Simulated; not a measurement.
# H2CClF (P2_1): how G0W0 depends on its starting point

How much of the starting functional survives in the G0W0 gap of H2CClF (P2_1)?

Program: an electronic-structure code. Level of theory: G0W0 on several functionals, plane waves, PAW. Results are calculated unless marked as measured.

This is a report of a sequence of runs, with most program output left out.

In doubt: masses and optical values from hybrid runs of this build are listed as unsure (step 4), which bears on the screening that GW takes from such a start.

## (1) The starting structure

It takes space group P2_1 (No. 4, monoclinic). Conventional cell: a = 5.021 Å, b = 4.148 Å, c = 6.768 Å, α = 90.00°, β = 108.21°, γ = 90.00°. Nearest to H lie 1 C at 1.09 Å. Nearest to C lie 2 H at 1.09 Å and 1 F at 1.38 Å and 1 Cl at 1.79 Å. Nearest to Cl lie 1 C at 1.79 Å. Nearest to F lie 1 C at 1.38 Å. Farther neighbours and most contacts between anions are not listed.

Geometry: measured cell, ions relaxed with PBE. The runs that relaxed it are not among those shown. The default PAW set here is soft_2. Its files were made with PBE.

## (2) G0W0 on PBE

Now the one-shot GW correction: screening in the RPA, then the self-energy of the levels asked for.

This step: G0W0 on PBE, plane waves, PAW.

File input.yaml:

```yaml
crystal:
  lattice:
    - [5.0206, 0.0, 0.0]
    - [0.0, 4.1477, 0.0]
    - [-2.1143188253, 0.0, 6.4288463713]
  atoms:
    - { symbol: H, position: [0.2853907074, 0.3914333251, 0.1553547444] }
    - { symbol: H, position: [0.7146092926, 0.8914333251, 0.8446452556] }
    - { symbol: H, position: [0.5708661695, 0.1079278767, 0.2708692269] }
    - { symbol: H, position: [0.4291338305, 0.6079278767, 0.7291307731] }
    - { symbol: C, position: [0.3461441783, 0.1407585261, 0.1942650717] }
    - { symbol: C, position: [0.6538558217, 0.6407585261, 0.8057349283] }
    - { symbol: Cl, position: [0.1665216804, 0.0025228448, 0.3683413112] }
    - { symbol: Cl, position: [0.8334783196, 0.5025228448, 0.6316586888] }
    - { symbol: F, position: [0.2645503672, 0.9578574273, 0.0149998989] }
    - { symbol: F, position: [0.7354496328, 0.4578574273, 0.9850001011] }
kpoints:
  mp_grid: { grid: [4, 4, 2] }
hamiltonian:
  xc: pbe
scf:
  occupations: { method: fixed }
gw:
  n_empty_bands: 285
  ecut_chi: 96
  qp_bands: [v3, c3]
  qp_kpoints: band_edges
  screening: { model: contour_deformation }
```

Started as:

```sh
$ dft run input.yaml --threads 3 --pin off --max-ram 92160MiB --backend cuda --events-out ev --progress --plain --runs-dir out --devices 1 --max-vram 13GiB  # rebuilt from the run's record
```

Elapsed: 27 s, on 1 × NVIDIA H100 80GB HBM3 (shared by 6 runs) with 3 threads of AMD EPYC 7R13 (Zen 3), shared host; peak memory 1.5 GiB.

This step gave:

| Quantity | Value |
| --- | --- |
| bands summed | 305 |
| RPA ε∞ on this mesh (eigenvalues) | 2.004, 2.029, 2.359 |
| plane waves in the screening matrix | 299 |
| q-points in the mesh | 32 |
| G0W0 gap on the mesh | 9.981 eV |
| k of the valence top | -0.5, -0.5, 0 |
| k of the conduction bottom | -0.5, 0, 0 |
| starting gap on the mesh | 5.996 eV |
| Z at the valence top | 0.8190 |
| Z at the conduction bottom | 0.8386 |
| least direct G0W0 gap on the computed points | 10.02 eV |

The gap on the mesh goes from 6.00 eV to 9.98 eV, a correction of +3.99 eV. Between the two edge states, bare exchange in place of the xc potential would open the gap by 10.41 eV, and correlation takes back 6.42 eV.

## (3) G0W0 on r2SCAN

One-shot GW remembers its start. Another functional's orbitals and levels show by how much.

This step: G0W0 on r2SCAN, plane waves, PAW.

input.yaml: that of step 2 with these lines changed.

```diff
@@ -19,3 +19,3 @@
 hamiltonian:
-  xc: pbe
+  xc: r2scan
 scf:
```

Elapsed: 33 s, on 1 × NVIDIA H100 80GB HBM3 (shared by 6 runs) with 3 threads; peak memory 1.8 GiB; 55 s of CPU time.

This step gave:

```
bands summed                                 : 305
RPA ε∞ on this mesh (eigenvalues)            : 1.936, 1.959, 2.256
plane waves in the screening matrix          : 299
q-points in the mesh                         : 32
G0W0 gap on the mesh                         : 10.28 eV
k of the valence top                         : -0.5, -0.5, 0
k of the conduction bottom                   : 0.25, 0, -0.5
starting gap on the mesh                     : 6.578 eV
Z at the valence top                         : 0.8317
Z at the conduction bottom                   : 0.8564
least direct G0W0 gap on the computed points : 10.35 eV
```

Against the run with 4×4×2 mesh, 285 empty bands, screening to 96 eV on PBE, the gap moves by +0.30 eV, while the start moved by +0.58 eV.

## (4) G0W0 on HSE06

This step: G0W0 on HSE06, plane waves, PAW.

input.yaml: that of step 3 with these lines changed.

```diff
@@ -19,3 +19,3 @@
 hamiltonian:
-  xc: r2scan
+  xc: hse06
 scf:
```

Elapsed: 67 s, on 1 × NVIDIA H100 80GB HBM3 (shared by 6 runs) with 3 threads; peak memory 1.8 GiB.

Numbers from this step:

- bands summed: 305
- RPA ε∞ on this mesh (eigenvalues): 1.855, 1.875, 2.133
- plane waves in the screening matrix: 299
- G0W0 gap on the mesh: 10.55 eV
- k of the valence top: -0.5, -0.5, 0
- k of the conduction bottom: 0.25, 0, -0.5
- starting gap on the mesh: 7.754 eV
- least direct G0W0 gap on the computed points: 10.67 eV

Against the run with 4×4×2 mesh, 285 empty bands, screening to 96 eV on r2SCAN, the gap moves by +0.26 eV, while the start moved by +1.18 eV.

## (5) The starts together

All on the 4×4×2 mesh with 285 empty bands and screening to 96 eV. Times are wall times on 1 × NVIDIA H100 80GB HBM3 (shared by 6 runs) with 3 threads of AMD EPYC 7R13 (Zen 3), shared host, good to a factor of about two.

| start | starting gap (eV) | shift (eV) | G0W0 gap (eV) | RPA ε∞ (harmonic mean) | Z (valence, conduction) | time |
| --- | --- | --- | --- | --- | --- | --- |
| PBE | 6.00 | +3.99 | 9.98 | 2.12 | 0.82, 0.84 | 27 s |
| r2SCAN | 6.58 | +3.70 | 10.28 | 2.04 | 0.83, 0.86 | 33 s |
| HSE06 | 7.75 | +2.79 | 10.55 | 1.95 | 0.85, 0.87 | 67 s |

The parts of the quasiparticle energy at the two band edges (eV; QP = start + Σx + Σc − Vxc):

| run | edge | start | Σx | Σc | Vxc | Z | QP |
| --- | --- | --- | --- | --- | --- | --- | --- |
| PBE | valence top | -0.64 | -22.02 | 2.75 | -17.24 | 0.82 | -2.66 |
| PBE | conduction bottom | 5.36 | -8.75 | -3.67 | -14.39 | 0.84 | 7.32 |
| r2SCAN | valence top | -1.05 | -21.93 | 2.57 | -17.53 | 0.83 | -2.88 |
| r2SCAN | conduction bottom | 5.67 | -7.91 | -3.33 | -12.97 | 0.86 | 7.40 |
| HSE06 | valence top | -1.74 | -21.77 | 2.29 | -18.11 | 0.85 | -3.11 |
| HSE06 | conduction bottom | 6.10 | -7.21 | -3.12 | -11.67 | 0.87 | 7.44 |

For a hybrid start, Vxc holds its share of exact exchange. Where G0W0 reorders the edges (r2SCAN and HSE06), the two states listed lie further apart at the start than the starting gap.

## (6) Summary of results

```yaml
g0w0_pbe: 9.98 eV (start 6.00 eV)
g0w0_r2scan: 10.28 eV (start 6.58 eV)
g0w0_hse06: 10.55 eV (start 7.75 eV)
known_limits: not at the basis limit; coarse k mesh
```

The starting gaps span 1.76 eV and the G0W0 gaps 0.57 eV. Between PBE and HSE06, 0.57 eV of the 1.76 eV survives, 32 %. HSE06 screens less than PBE (ε∞ 1.95 against 2.12). Of the 0.57 eV by which its G0W0 gap is higher, the correlation part gives +1.02 eV, and exchange with the one-particle terms, which follow the orbitals, −0.45 eV. The smallest correction, +2.79 eV, is on HSE06, the start nearest to reproducing itself. Bands and cutoff are finite, so the gap is not at the basis limit. The miss can reach some tenths of an eV and take either sign; the mesh is an error of its own. The 4×4×2 mesh is coarse for this cell (its supercell is 14 Å along the shortest edge). The RPA ε∞ on it, from the PBE start, is 2.00, 2.03 and 2.36; such meshes misread the long-range screening, most where the gap is narrow.

[Paths, hosts, dates, memory and timing lines, banners, echoed tables and standing remarks are left out of the program output.]

[Logs are printed without paths, hosts, clocks, repeated set-up lines and the standing remarks that a program may print on its own settings, such as how far it seeks lower states.]

[Runs of the session that timed out or met a known fault of the program may be left out.]

[Cells called generated may have been cut or substituted from an entry of the Crystallography Open Database or the Materials Project.]

[Hosts, paths, dates, database ids (printed as entryN), source tags and the programs' standing remarks are cut or masked in the printed files.]
